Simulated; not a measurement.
# Bands by layer and vacuum level of monolayer CrO2, part 4 of 4

Wanted: the bands by layer, the work function or ionisation potential, and valence spectra of monolayer CrO2.

DFT, LDA+U, plane-wave PAW, default files, scalar-relativistic.

So far, work function, upper face (eV): step 3 (relaxation) 7.64; step 4 (layer-resolved bands, DOS and potential) 7.64.

**7. Maps in the surface zone**

Analysers record intensity over the zone at fixed energy, so the same weights are taken on a square grid of wave vectors.

Contents of input.yaml:

```yaml
crystal:
  lattice:
    - [2.9800511108, 1.0e-10, 0.0]
    - [1.60408608, 2.5114960623, 0.0]
    - [0.0, 0.0, 16.9246448606]
  atoms:
    - { symbol: O, position: [0.3339798247, 0.3339798247, 0.5520206408] }
    - { symbol: Cr, position: [0.0, 0.0, 0.5], spin: 3.0 }
    - { symbol: O, position: [0.6660201753, 0.6660201753, 0.4479793592] }
magnetization:
  spin_polarized: true
kpoints:
  mp_grid: { grid: [14, 14, 1] }
scf:
  occupations: { method: fermi_dirac, width: 0.05 }
  n_extra_bands: 8
hamiltonian:
  xc: lda
  pseudopotentials: { kind: paw }
  hubbard: [{ species: Cr, l: d, u_eff: 3.7 }]
output:
  forces: true
  write_potential: true
  volumetric_format: []
  eigenstates:
    kpoints:
      - [0.2643764, -0.0159286, 0.0]
      - [0.3563294, 0.0335673, 0.0]
      - [0.4482823, 0.0830632, 0.0]
      - [-0.4597647, 0.1325592, 0.0]
      - [-0.3678118, 0.1820551, 0.0]
      - [-0.2758588, 0.2315511, 0.0]
      # [... 137 more points ...]
      - [-0.0919529, -0.0494959, 0.0]
      - [0.0, 0.0, 0.0]
    e_range: [-3.0, 1.5]
    unfold:
      supercell_matrix: [[1, 0, 0], [0, 1, 0], [0, 0, 1]]
      layers:
        axis: 3
        edges: [0.206799, 0.413598, 0.428369, 0.571631, 0.586402, 0.793201]
```

On the command line:

```
$ dft run input.yaml --threads 2 --pin off --max-ram 4096MiB --backend cpu --events-out ev --progress --plain --runs-dir out
```

Numbers of over 12 decimals in the logs are rounded to 6 here.

What it wrote:

```text
[...]
Crystal: 3 atoms, lattice volume = 126.671 Å³
Basis set: ecut = 420 eV, 2425 PW (Γ)
Bands: 21, of which v1, the nominal top of the filled ones, is band 13 counted from 1 (12 counted from 0)
Symmetry: 4 space group operations
[...]
k-points: 57 of 196
[...]
Starting moments: Σ|m| = 3 μB on 1 of 3 sites
[...]
SCF iter   1: F=—  HF=-4436.784652 eV  |F-HF|=—  |Δ(HF+E_count)|=         —  Δρ=1.06e-1 (↑1.06e-1 ↓6.33e-2)  dr2=3.30e1  dr2_m=1.65e0  M=2.000 μB ∫|m|=2.225 μB  β_m=0.30  ethr=3.10e-3  ⟨swp⟩=7.9  Hψ=13756  notcnv=0
[...]
SCF iter  24: F=-4430.288135 eV  HF=-4430.288135 eV  |F-HF|=3.78e-10  |Δ(HF+E_count)|=   4.05e-9  Δρ=4.90e-7 (↑4.90e-7 ↓2.77e-7)  dr2=8.29e-11  dr2_m=1.22e-10  M=2.000 μB ∫|m|=2.901 μB  ethr=2.65e-11  ⟨swp⟩=6.2  Hψ=12403  notcnv=0
SCF 1 converged in 24 iterations: F = -4430.288135 eV  dr2 = 8.29e-11
[...]
Symmetry: 2 space group operations
k-points: 100 of 196
[...]
SCF iter   3: F=-4430.288135 eV  HF=-4430.288135 eV  |F-HF|=5.32e-9  |Δ(HF+E_count)|=   6.36e-6  Δρ=1.79e-6 (↑1.79e-6 ↓9.39e-7)  dr2=7.09e-9  dr2_m=3.59e-10  M=2.000 μB ∫|m|=2.901 μB  ethr=3.85e-10  ⟨swp⟩=1.0  Hψ=9200  notcnv=0
[...]
SCF converged after 24 iterations
[...]
Magnetization: 2.0000 μB (14.0000 up, 12.0000 down)
Absolute magnetization: 2.9013 μB (∫|ρ↑−ρ↓|, with the PAW one-centre terms)
[...]
Per-site moments (μB) at R_I (Å): [(-0.204023, 0.780317), (1.967399, 0.780317), (-0.204023, 0.780317)]
Free energy (F): -4430.288135 eV
[...]
Internal energy: -4430.278475 eV  (E = F + TS)
E sigma→0 (E₀):  -4430.283305 eV
Entropy (-TS):   -0.009660 eV (-3.220 meV/atom)
Fermi energy:    -3.715798 eV
[...]
--- Forces (eV/Å), atoms counted from 1 ---
  atom   1  O     -0.00009076    -0.00004973     0.03842975
  atom   2  Cr     0.00000000     0.00000000     0.00000000
  atom   3  O      0.00009076     0.00004973    -0.03842975
  max |Σ_I F_I| component: 0.00e0 eV/Å
--- Band table (eV; the first three rows and the last of 114) ---
  k-point 0 ↑: bands = [... 9 lower, -5.7443, -5.5269, -5.1608, -4.7905, -4.6326, -2.8126, 0.5860, 0.7738, ... 4 higher]
  k-point 1 ↑: bands = [... 9 lower, -6.0074, -5.7776, -5.0260, -4.6423, -4.5307, -2.8112, 0.4815, 0.6480, ... 4 higher]
  k-point 2 ↑: bands = [... 9 lower, -6.5607, -6.2283, -4.9351, -4.3779, -4.2322, -2.8613, 0.0905, 0.4875, ... 4 higher]
  k-point 56 ↓: bands = [... 9 lower, -6.2570, -6.1196, -5.4941, -0.8463, -0.1063, -0.0852, 1.1259, 1.9729, ... 4 higher]
Occupation matrices written to <dir>
```

Run time: 2.8 min. Hardware: 2 threads of Arm Neoverse N1, shared host; peak memory 1.2 GiB.

A(k, E = +0.00 eV), top over kx and ky. Zero: Fermi level; centre [0, 0, 0]; axes [1, 0, 0], [0, 1, 0].

Ten even steps from '0' (0.003 eV⁻¹) to '9' (0.185 eV⁻¹):
```
01000000510001103
22000004280110000
10001108250000022
20010001700000010
46452014100000120
01539904116013310
00100240000021000
12000100000000000
00001300000310000
00000000000100021
00012000004200100
01331061140993510
02100000141025464
01000000710001002
22000005280110001
00001108240000022
30110001500000010
```
Columns: kx (Å⁻¹) from -1.55 to 1.55; rows upwards: ky (Å⁻¹) from -1.55 to 1.55.

A(k, E = -0.50 eV), top over kx and ky. Zero: Fermi level; centre [0, 0, 0]; axes [1, 0, 0], [0, 1, 0].

Ten even steps from '0' (0.004 eV⁻¹) to '9' (0.455 eV⁻¹):
```
00100433000020301
00140020001001102
30110020002003100
20312001143310200
00000000000400020
00000000150000000
02120100400040002
00120390004000013
00320000000002300
31000040009302100
20004000400102120
00000005100000000
02000400000000000
00201334110021302
00130020002001103
20110010002004100
10302000033400100
```
Columns: kx (Å⁻¹) from -1.55 to 1.55; rows upwards: ky (Å⁻¹) from -1.55 to 1.55.

Levels are drawn here with a half width of 0.05 eV, so heights of A(k,E) don't compare between steps with other widths.

In the map at +0.00 eV the intensity peaks 0.82 Å⁻¹ from the map's centre (the map runs past the first zone), and 15 % of the points pass 30 % of that peak; the grid step of 0.19 Å⁻¹ is coarse against sharp contours.

**8. Other settings**

This step: DFT, LDA+U, plane-wave PAW, default files, scalar-relativistic; changed: hamiltonian.hubbard = {"sites": [{"species": "Cr", "l": "d", "u_eff": 6.0}], "double_counting": "fll"}, scf.convergence.dr2_threshold = 1e-08.

Some settings are changed to see whether the read-outs move.

input.yaml, the sections that differ from step 7:

```yaml
scf:
  occupations: { method: fermi_dirac, width: 0.05 }
  n_extra_bands: 8
  convergence: { dr2_threshold: 1.0e-08 }
hamiltonian:
  xc: lda
  pseudopotentials: { kind: paw }
  hubbard: { sites: [{ species: Cr, l: d, u_eff: 6.0 }], double_counting: fll }
output:
  forces: true
  write_potential: true
  volumetric_format: []
  dos:
    projected: true
    de: 0.05
    e_range: [-30, 12]
    method: { smearing: { sigma: 0.15, scheme: gaussian } }
# crystal, magnetization, kpoints: as in step 7
```

What it wrote:

```text
[...]
Crystal: 3 atoms, lattice volume = 126.671 Å³
Basis set: ecut = 420 eV, 2425 PW (Γ)
Bands: 21, of which v1, the nominal top of the filled ones, is band 13 counted from 1 (12 counted from 0)
Symmetry: 4 space group operations
[...]
k-points: 57 of 196
[...]
Starting moments: Σ|m| = 3 μB on 1 of 3 sites
[...]
SCF iter   1: F=—  HF=-4434.360225 eV  |F-HF|=—  |Δ(HF+E_count)|=         —  Δρ=1.02e-1 (↑1.02e-1 ↓6.52e-2)  dr2=3.19e1  dr2_m=1.49e0  M=2.000 μB ∫|m|=2.386 μB  β_m=0.30  ethr=3.10e-3  ⟨swp⟩=7.9  Hψ=13742  notcnv=0
[...]
SCF iter  22: F=-4428.543276 eV  HF=-4428.543276 eV  |F-HF|=3.55e-11  |Δ(HF+E_count)|=   2.54e-8  Δρ=1.78e-7 (↑1.78e-7 ↓6.60e-8)  dr2=1.48e-11  dr2_m=1.40e-11  M=2.000 μB ∫|m|=3.422 μB  ethr=5.13e-12  ⟨swp⟩=7.8  Hψ=13743  notcnv=0
SCF 1 converged in 22 iterations: F = -4428.543276 eV  dr2 = 1.48e-11
[...]
Symmetry: 2 space group operations
k-points: 100 of 196
[...]
SCF iter   5: F=-4428.543276 eV  HF=-4428.543276 eV  |F-HF|=1.20e-10  |Δ(HF+E_count)|=  8.49e-10  Δρ=2.42e-7 (↑2.42e-7 ↓8.84e-8)  dr2=1.28e-10  dr2_m=8.46e-12  M=2.000 μB ∫|m|=3.422 μB  ethr=3.85e-11  ⟨swp⟩=1.0  Hψ=9200  notcnv=0
[...]
SCF converged after 22 iterations
Magnetization: 2.0000 μB (14.0000 up, 12.0000 down)
Absolute magnetization: 3.4215 μB (∫|ρ↑−ρ↓|, with the PAW one-centre terms)
[...]
Per-site moments (μB) at R_I (Å): [(-0.321490, 0.780317), (2.162342, 0.780317), (-0.321490, 0.780317)]
Free energy (F): -4428.543276 eV
[...]
Internal energy: -4428.530778 eV  (E = F + TS)
E sigma→0 (E₀):  -4428.537027 eV
Entropy (-TS):   -0.012497 eV (-4.166 meV/atom)
Fermi energy:    -3.941324 eV
[...]
--- Forces (eV/Å), atoms counted from 1 ---
  atom   1  O     -0.13682434    -0.07496150     0.19892448
  atom   2  Cr    -0.00000000     0.00000000     0.00000000
  atom   3  O      0.13682434     0.07496150    -0.19892448
  max |Σ_I F_I| component: 2.78e-17 eV/Å
--- Band table (eV; the first three rows and the last of 114) ---
  k-point 0 ↑: bands = [... 9 lower, -6.4613, -6.1410, -5.0022, -4.6268, -4.4625, -3.1200, 0.7719, 0.9999, ... 4 higher]
  k-point 1 ↑: bands = [... 9 lower, -6.5882, -6.2715, -4.8772, -4.6105, -4.4724, -3.1096, 0.6741, 0.8710, ... 4 higher]
  k-point 2 ↑: bands = [... 9 lower, -6.9234, -6.5887, -4.9375, -4.4368, -4.2691, -3.1578, 0.2989, 0.7055, ... 4 higher]
  k-point 56 ↓: bands = [... 9 lower, -6.2351, -6.0304, -5.5444, 0.2965, 1.0943, 1.1618, 1.8262, 2.6764, ... 4 higher]
Occupation matrices written to <dir>
```

It took 2.4 min on 2 threads; peak memory 1.3 GiB.

Numbers from this step:

```yaml
free_energy: -4428.5433 eV
energy_at_zero_smearing: -4428.5370 eV
smearing_term_ts: 0.01250 eV
fermi_energy: -3.941 eV
absolute_magnetization: 3.422 μB
site_moments: -0.3215, 2.162, -0.3215 μB
dos_at_the_fermi_level: 1.495 states/eV/cell
work_function_upper_face: 7.853 eV
work_function_lower_face: 7.853 eV
```

The DOS has structure finer than the step of the table below, so its rows give means over 1 eV, whole bins alone (the curve runs from -20.4 to 8.97 eV). Peaks (eV: height): total -4.0: 3.69, -2.6: 3.47, 4.6: 3.89, 5.1: 4.58; O 2p -4.0: 2.71, -2.6: 2.55, -0.9: 2.56, 4.5: 0.854; Cr 3d -3.5: 1.07, 4.6: 2.91, 5.1: 4.15, 5.9: 1.65; Cr 4p* 8.6: 0.874; O 2s -16.7: 2.96.

* holds the states left over by the projection beside any projected weight of its own. The DOS by E, zero at the Fermi level; means over each step; values in states/eV/cell:

| E (eV) | total | O 2p | Cr 3d | Cr 4p* | O 2s | Cr 4s |
| --- | --- | --- | --- | --- | --- | --- |
| -19 | 0.0461 | 0.00113 | 0.00102 | 1.1e-4 | 0.0293 | 0.0145 |
| -18 | 0.673 | 0.0182 | 0.0166 | 0.00643 | 0.479 | 0.152 |
| -17 | 2.20 | 0.0309 | 0.184 | 0.0218 | 1.88 | 0.0740 |
| -16 | 1.08 | 0.00458 | 0.0967 | 0.00759 | 0.971 | 0.00125 |
| -15 | 2.7e-5 | 0 | 0 | 0 | 2.6e-5 | 0 |
| -14 | 0 | 0 | 0 | 0 | 0 | 0 |
| -13 | 0 | 0 | 0 | 0 | 0 | 0 |
| -12 | 0 | 0 | 0 | 0 | 0 | 0 |
| -11 | 0 | 0 | 0 | 0 | 0 | 0 |
| -10 | 0 | 0 | 0 | 0 | 0 | 0 |
| -9 | 0 | 0 | 0 | 0 | 0 | 0 |
| -8 | 0 | 0 | 0 | 0 | 0 | 0 |
| -7 | 0.290 | 0.122 | 0.157 | 0.00225 | 0.00508 | 0.00362 |
| -6 | 0.832 | 0.349 | 0.459 | 0.00887 | 0.0115 | 0.00337 |
| -5 | 1.68 | 1.03 | 0.574 | 0.0155 | 0.0317 | 0.0250 |
| -4 | 3.22 | 2.26 | 0.823 | 0.0399 | 0.0485 | 0.0404 |
| -3 | 2.46 | 1.56 | 0.819 | 0.0361 | 0.0324 | 0.0178 |
| -2 | 2.22 | 1.65 | 0.495 | 0.0291 | 0.0223 | 0.0205 |
| -1 | 2.58 | 2.01 | 0.487 | 0.0383 | 0.0189 | 0.0207 |
| 0 | 1.48 | 1.01 | 0.411 | 0.0378 | 0.0127 | 0.00578 |
| 1 | 0.243 | 0.149 | 0.0834 | 0.00948 | 7.3e-4 | 6.1e-4 |
| 2 | 0 | 0 | 0 | 0 | 0 | 0 |
| 3 | 0.137 | 0.0397 | 0.0797 | 0.00510 | 0.0125 | 1.9e-4 |
| 4 | 1.98 | 0.555 | 1.26 | 0.0660 | 0.0895 | 0.00731 |
| 5 | 2.88 | 0.363 | 2.42 | 0.0620 | 0.0132 | 0.0175 |
| 6 | 1.73 | 0.358 | 1.22 | 0.0598 | 0.0884 | 0.00425 |
| 7 | 0.430 | 0.0831 | 0.189 | 0.0805 | 0.0243 | 0.0530 |
| 8 | 0.705 | 0.0115 | 0.0110 | 0.555 | 0.0308 | 0.0966 |

Side by side:

| quantity | this run | base run | difference |
| --- | --- | --- | --- |
| work function, upper face (eV) | 7.8531 | 7.6426 | 0.211 |
| work function, lower face (eV) | 7.8531 | 7.6426 | 0.211 |
| DOS at the Fermi level (states/eV/cell) | 1.4952 | 1.226 | 0.269 |

The two runs differ clearly in the work function, upper face: 7.85 eV against 7.64 eV.

The work function move by 0.21 eV at most against the base run.

**9. Results**

| Property | Result |
| --- | --- |
| work function | 7.64 eV |

In words: The Fermi level of monolayer CrO2 lies 7.64 eV below the vacuum. At 1486.7 eV the valence spectrum has its highest listed peaks within 13 eV at 1.2 eV (mixed, O 2p leading), 3.0 eV (mixed, O 2p leading), 4.5 eV (mixed, O 2p leading) and 4.8 eV (mixed, Cr 3d leading), and the deeper O 2s line at 16.9 eV is higher still. The shell named is the one with most of the intensity, cross sections included, not always the one with most states there. In the main run, from 1486.7 eV towards hard X-rays the O 2s share grows by 17 points, as its cross section falls more slowly with photon energy than those of the shells it gains on. The state is magnetic, reached from one typed start. The structure comes from a computed Materials Project entry, not from a measurement. The in-plane lattice is the parent's, not this functional's own. Small or evenly spaced maxima in the DOS and spectra can be ripples of the k-mesh.

[Logs are printed without paths, hosts, clocks, repeated set-up lines and the standing remarks that a program may print on its own settings, such as how far it seeks lower states.]

[Hosts, paths, dates, database ids (printed as entryN), source tags and the programs' standing remarks are cut or masked in the printed files.]

[Maps of the electrostatic potential energy from the program leave out the sawtooth potential of an applied field or a dipole correction, so their vacuum need not be flat; work functions include it.]
